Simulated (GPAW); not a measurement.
An input for GPAW 26.7.0 (LiBr (Fm-3m)):

```python
import json
import numpy as np
from gpaw.mpi import world
from gpaw.response.g0w0 import G0W0

gw = G0W0('full.gpw',
    filename='gw',
    kpts=[0],
    bands=(2, 6),
    ecut=250.0,
    integrate_gamma='WS',
    ppa=True,
    ecut_extrapolation=True)
gw.calculate()
res = {mode: {k: v for k, v in r.items() if k != 'sigma_eskwn'}
       for mode, r in gw.all_results.items()}

if world.rank == 0:
    with open('result.json', 'w') as f:
        json.dump(res, f, default=lambda x: x.tolist())
```

```sh
mpirun -n 4 gpaw python run.py
```

The stored states that it reads are on a 4×4×4 mesh. Symmetry: Fm-3m, No. 225, cubic system. Conventional cell: a = 5.501 Å, b = 5.501 Å, c = 5.501 Å, α = 90.00°, β = 90.00°, γ = 90.00°. Nearest to Li lie 6 Br at 2.75 Å. Br has 6 Li at 2.75 Å nearest. Farther neighbours and most contacts between anions are not listed.

Estimate wall time and host memory on 4 MPI ranks of Arm Neoverse V1, shared host.

It took 4.3 min; on shared hardware allow 2.1 min to 8.6 min. Peak host memory was 1.5 GiB.

The screening grows as filled bands × empty bands × pairs of k points, times the square of the screening basis for the matrix.

[Paths, hosts, dates, memory and timing lines, banners, echoed tables and standing remarks are left out of the program output.]

[Logs are printed without paths, hosts, clocks, repeated set-up lines and the standing remarks that a program may print on its own settings, such as how far it seeks lower states.]

[Runs of the session that timed out or met a known fault of the program may be left out.]

[Hosts, paths, dates, database ids (printed as entryN), source tags and the programs' standing remarks are cut or masked in the printed files.]
